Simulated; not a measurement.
# Ga_i (4-fold void) in GaP (F-43m), charge +3

How does the lattice of GaP (F-43m) respond to Ga_i (4-fold void) at charge +3, and which states lie at the filling edge? The model is a cell of 54 host atoms with 1 Ga put in.

Main program and level: unnamed code; plane-wave PAW DFT, r2SCAN and HSE06; relaxation and single points of a defect supercell at fixed charge in a uniform background.

Most raw output is cut from this account.

### 1. Starting point

The cell holds 55 atoms: 28 Ga and 27 P. Its edges and angles: a = 11.565 Å, b = 11.565 Å, c = 11.565 Å, α = 60.0°, β = 60.0°, γ = 60.0°. It derives from GaP (space group F-43m). Nearest the centre at fractional (0.750, 0.083, 0.750): Ga55 at 0.00 Å, Ga41 at 2.36 Å, Ga47 at 2.36 Å, Ga5 at 2.36 Å, Ga37 at 2.36 Å, P52 at 2.73 Å, P36 at 2.73 Å, P24 at 2.73 Å. The cell carries charge +3.

Coordinates:

```xyz
55
Lattice="0.0000 8.1774 8.1774 8.1774 0.0000 8.1774 8.1774 8.1774 0.0000" Properties=species:S:1:pos:R:3 pbc="T T T"
Ga    0.0000    0.0000    0.0000
P     4.0887    4.0887    4.0887
Ga    2.7258    2.7258    0.0000
P     6.8145    6.8145    4.0887
Ga    5.4517    5.4517    0.0000
P     9.5404    9.5404    4.0887
Ga    2.7258    0.0000    2.7258
P     6.8145    4.0887    6.8145
Ga    5.4516    2.7258    2.7258
P     9.5403    6.8145    6.8145
Ga    8.1774    5.4517    2.7258
P    12.2662    9.5404    6.8145
Ga    5.4517    0.0000    5.4517
P     9.5404    4.0887    9.5404
Ga    8.1774    2.7258    5.4517
P    12.2662    6.8145    9.5404
Ga   10.9033    5.4517    5.4517
P    14.9920    9.5404    9.5404
Ga    0.0000    2.7258    2.7258
P     4.0887    6.8145    6.8145
Ga    2.7258    5.4516    2.7258
P     6.8145    9.5403    6.8145
Ga    5.4517    8.1774    2.7258
P     9.5404   12.2662    6.8145
Ga    2.7258    2.7258    5.4516
P     6.8145    6.8145    9.5403
Ga    5.4516    5.4516    5.4516
P     9.5403    9.5403    9.5403
Ga    8.1774    8.1774    5.4516
P    12.2662   12.2662    9.5403
Ga    5.4517    2.7258    8.1774
P     9.5404    6.8145   12.2662
Ga    8.1774    5.4516    8.1774
P    12.2662    9.5403   12.2662
Ga   10.9033    8.1774    8.1774
P    14.9920   12.2662   12.2662
Ga    0.0000    5.4517    5.4517
P     4.0887    9.5404    9.5404
Ga    2.7258    8.1774    5.4517
P     6.8145   12.2662    9.5404
Ga    5.4517   10.9033    5.4517
P     9.5404   14.9920    9.5404
Ga    2.7258    5.4517    8.1774
P     6.8145    9.5404   12.2662
Ga    5.4516    8.1774    8.1774
P     9.5403   12.2662   12.2662
Ga    8.1774   10.9033    8.1774
P    12.2662   14.9920   12.2662
Ga    5.4517    5.4517   10.9033
P     9.5404    9.5404   14.9920
Ga    8.1774    8.1774   10.9033
P    12.2662   12.2662   14.9920
Ga   10.9033   10.9033   10.9033
P    14.9920   14.9920   14.9920
Ga    6.8145   12.2662    6.8145
```

The host's dielectric constants go in as inputs: 10.68 for the electrons alone, 12.72 with the ions, computed on the host (DFPT, PBEsol).

The cell's shortest repeat is 11.6 Å.

### 2. Geometry, r2SCAN

Random displacements of about 0.05 Å break the site symmetry at the start, so that the relaxation can reach a distorted minimum if there is one. Forces are taken on a 2×2×2 shifted mesh. The cell holds 3 electrons fewer than the neutral one, with a uniform background that keeps it neutral on the whole.

File qp3.relax/input.yaml:

```yaml
crystal:
  lattice:
    - [0.0, 2.7258125, 2.7258125]
    - [2.7258125, 0.0, 2.7258125]
    - [2.7258125, 2.7258125, 0.0]
  atoms:
    - { symbol: Ga, position: [0.0, 0.0, 0.0] }
    - { symbol: P, position: [0.75, 0.75, 0.75] }
  supercell: [3, 3, 3]
  defects: [{ interstitial: { symbol: Ga, position: [0.75, 0.083333, 0.75] } }]
total_charge: 3
basis:
  ecutwfc: 500
  xc_grid: 2
hamiltonian:
  xc: r2scan
  pseudopotentials: { kind: paw, paw: { folder: soft_1 } }
kpoints:
  mp_grid: { grid: [2, 2, 2], shift: [0.5, 0.5, 0.5] }
scf:
  occupations: { method: fixed }
  max_iter: 80
output:
  forces: true
  charged_corrections:
    epsilon: 10.68
    static_epsilon: 12.72
    defect_position: [0.75, 0.083333, 0.75]
relax:
  f_tol: 0.02
  max_steps: 60
  random_displacement: { amplitude: 0.05, seed: 8986 }
checkpoint:
  write: "../qp3.relax.run"
  compress: false
  write_wavefunctions: true
  write_every: 100000
```

Run with:

```console
> dft run input.yaml --threads 32 --pin off --max-ram 84787MiB --backend cuda --events-out ev --progress --plain --runs-dir out --max-vram 78GiB
```

It took 14 s on 1 × NVIDIA GB200 with 32 threads of Arm Neoverse V2, shared host; peak memory 3.1 GiB; 55 s of CPU time.

Step by step:

| step | energy less that of the first step (eV) | largest force component (eV/Å) |
| --- | --- | --- |
| 1 | 0.0000 | 2.3489 |
| 2 | -1.8340 | 0.8691 |
| 3 | -2.0471 | 0.1099 |
| 4 | -2.0578 | 0.1132 |
| 5 | -2.0670 | 0.0665 |
| 6 | -2.0698 | 0.0595 |
| 7 | -2.0590 | 0.2301 |
| 8 | -2.0729 | 0.0368 |
| 9 | -2.0753 | 0.0244 |
| 10 | -2.0757 | 0.0094 |

Relaxation step 7 was tried and not accepted.

The atoms that moved most (Å, from the sites as typed, ahead of the random displacement):

| atom | dx | dy | dz | length |
| --- | --- | --- | --- | --- |
| Ga47 | 0.208 | -0.204 | 0.209 | 0.358 |
| P28 | 0.139 | -0.150 | 0.138 | 0.247 |
| Ga55 | 0.111 | -0.144 | 0.103 | 0.209 |
| Ga41 | -0.129 | -0.047 | -0.126 | 0.186 |
| Ga37 | 0.029 | 0.118 | -0.097 | 0.156 |
| Ga5 | -0.096 | 0.115 | 0.026 | 0.152 |
| P34 | -0.042 | -0.074 | -0.042 | 0.094 |
| Ga13 | -0.040 | 0.042 | -0.041 | 0.071 |

The largest force component ends at 0.0094 eV/Å, within the tolerance of 0.02 eV/Å. The energy fell by 2.08 eV, counted from the randomly displaced start.

Neighbours of Ga55 at the end:

| atom | distance (Å) |
| --- | --- |
| Ga47 | 2.513 |
| P22 | 2.564 |
| Ga41 | 2.590 |
| Ga37 | 2.593 |
| Ga5 | 2.597 |
| P24 | 2.599 |
| P40 | 2.604 |
| P36 | 2.860 |
| P52 | 2.869 |

### 3. Single point

This run also reports how far each state near the gap is spread.

File qp3.semi/input.yaml:

```yaml
crystal:
  checkpoint: "../qp3.relax.run"
  host: checkpoint
total_charge: 3
basis:
  ecutwfc: 500
  xc_grid: 2
hamiltonian:
  xc: r2scan
  pseudopotentials: { kind: paw, paw: { folder: soft_1 } }
kpoints:
  mp_grid: { grid: [2, 2, 2], shift: [0.5, 0.5, 0.5] }
scf:
  occupations: { method: fixed }
  max_iter: 80
output:
  forces: true
  charged_corrections:
    epsilon: 10.68
    static_epsilon: 12.72
    defect_position: [0.75, 0.083333, 0.75]
  eigenvalues: true
  eigenstates: { localisation: true }
checkpoint:
  read: "../qp3.relax.run"
  write: "../qp3.semi.run"
  compress: false
  write_wavefunctions: false
  write_every: 100000
```

Run time: 3.7 s. Hardware: 1 × NVIDIA GB200 with 32 threads; peak memory 2 GiB.

States next to the filling edge at the first k-point, on the run's own zero (eigenstates.tsv). The participation number counts the atoms that a state is spread over, of 55; bands count from 0.

| spin | band | energy (eV) | occupation | participation | largest share on | share |
| --- | --- | --- | --- | --- | --- | --- |
| both | 242 | 6.172 | 2.00 | 41.7 | P8 | 0.05 |
| both | 243 | 6.177 | 2.00 | 38.8 | P50 | 0.04 |
| both | 244 | 6.375 | 2.00 | 44.4 | P44 | 0.03 |
| both | 245 | 6.381 | 2.00 | 44.4 | P2 | 0.04 |
| both | 246 | 6.877 | 2.00 | 33.4 | Ga55 | 0.11 |
| both | 247 | 6.944 | 2.00 | 40.9 | P8 | 0.04 |
| both | 248 | 7.044 | 0.00 | 27.9 | Ga55 | 0.12 |
| both | 249 | 8.928 | 0.00 | 30.9 | Ga55 | 0.08 |
| both | 250 | 9.117 | 0.00 | 36.9 | Ga55 | 0.05 |
| both | 251 | 9.160 | 0.00 | 40.3 | Ga47 | 0.06 |
| both | 252 | 9.209 | 0.00 | 44.5 | Ga41 | 0.04 |

Under r2SCAN at the first k-point of a 2×2×2 shifted mesh, the highest filled state is spread over 41 of 55 atoms, and the lowest empty one, 0.10 eV above it, is spread over 28 of 55 atoms.

### 4. Single point, HSE06

Exact exchange opens the gap and lessens the self-interaction that spreads bound carriers; this run is a single point, since a relaxation would cost many times more. This run also reports how far each state near the gap is spread.

qp3.hybm/input.yaml, as its differences from qp3.semi/input.yaml of step 3:

```diff
@@ -5,6 +5,6 @@
 basis:
-  ecutwfc: 500
+  ecutwfc: 420
   xc_grid: 2
 hamiltonian:
-  xc: r2scan
+  xc: hse06
   pseudopotentials: { kind: paw, paw: { folder: soft_1 } }
@@ -24,4 +24,3 @@
 checkpoint:
-  read: "../qp3.relax.run"
-  write: "../qp3.semi.run"
+  write: "../qp3.hybm.run"
   compress: false
```

Run time: 22 s. Hardware: 1 × NVIDIA GB200 with 32 threads; peak memory 4.3 GiB.

Under HSE06 at a 2×2×2 shifted mesh the largest force component on this structure is 0.16 eV/Å, so it isn't at rest in these settings.

Under HSE06 at the first k-point of a 2×2×2 shifted mesh, the highest filled state is spread over 41 of 55 atoms, and the lowest empty one, 0.36 eV above it, is spread over 14 of 55 atoms.

From the caveats of place-levels on the HSE06 run of this state at a 2×2×2 shifted mesh, each cut to its opening words:

- charge +3: how wide its charge is, is not read beside other atoms or cores, and a band state would take no correction
- charge +3: a band-filling correction moves a carrier to the host's band edge, which changes its energy by -0.256 eV
- charge +3: its alignment with the host at atomic sites is doubtful: the mean over the far sites moves by -0.0921 eV from their farther parts to their nearer, more than [...]

### 5. What came out

- charge: +3
- total moment: none, the run has no spin polarisation
- energy gained in the first finished relaxation of this state as set up: 2.08 eV, from the start as set up
- largest displacement from the places given at the start (r2SCAN): 0.36 Å
- neighbours of Ga55 (r2SCAN): Ga 2.51, P 2.56, Ga 2.59, Ga 2.59, Ga 2.60, P 2.60, P 2.60 Å
- highest filled state at the first k-point (r2SCAN, 2×2×2 shifted mesh): spread over 41 of 55 atoms
- lowest empty state at the first k-point (r2SCAN, 2×2×2 shifted mesh): 0.10 eV above it, spread over 28 of 55 atoms
- highest filled state at the first k-point (HSE06, 2×2×2 shifted mesh): spread over 41 of 55 atoms
- lowest empty state at the first k-point (HSE06, 2×2×2 shifted mesh): 0.36 eV above it, spread over 14 of 55 atoms

**Reading.** At charge +3 the cell relaxes by 2.08 eV from its start (a figure that depends in part on that start) in its first finished relaxation; after the last one (r2SCAN) atoms stand up to 0.36 Å from the places given at the start; at the first k-point (r2SCAN, 2×2×2 shifted mesh) the highest filled state is spread over 41 of 55 atoms and the lowest empty one lies 0.10 eV above it. place-levels (HSE06) holds charge +3 at 0 μB, and puts (+3/+2) at -0.14 eV (with band filling) above the valence top, with a gap of 2.29 eV. The energy fell by 2.076 eV from the randomly displaced start; against the sites as typed, Ga47 ends farthest off, by 0.36 Å. Under r2SCAN at a 2×2×2 shifted mesh, the place-levels run that reads this state adds a band-filling term of -0.63 eV, which it does where it finds carriers beyond a band edge of the host. Under HSE06 at a 2×2×2 shifted mesh, the place-levels run that reads this state adds a band-filling term of -0.26 eV, which it does where it finds carriers beyond a band edge of the host. Filled and empty levels lie under 1 eV apart, and no spin-polarised run was made, so a triplet could lie lower. Limits (r2SCAN results): r2SCAN makes the gap too small and tends to spread out bound carriers.

[Logs are printed without paths, hosts, clocks, repeated set-up lines and the standing remarks that a program may print on its own settings, such as how far it seeks lower states.]

[Hosts, paths, dates, database ids (printed as entryN), source tags and the programs' standing remarks are cut or masked in the printed files.]

[A defect's name tells the site on which it was built; relaxed atoms can leave that site.]

[For some hosts the program warned that the k-mesh of the response run may be too coarse for force constants and the static dielectric constant; such warnings are not shown here.]
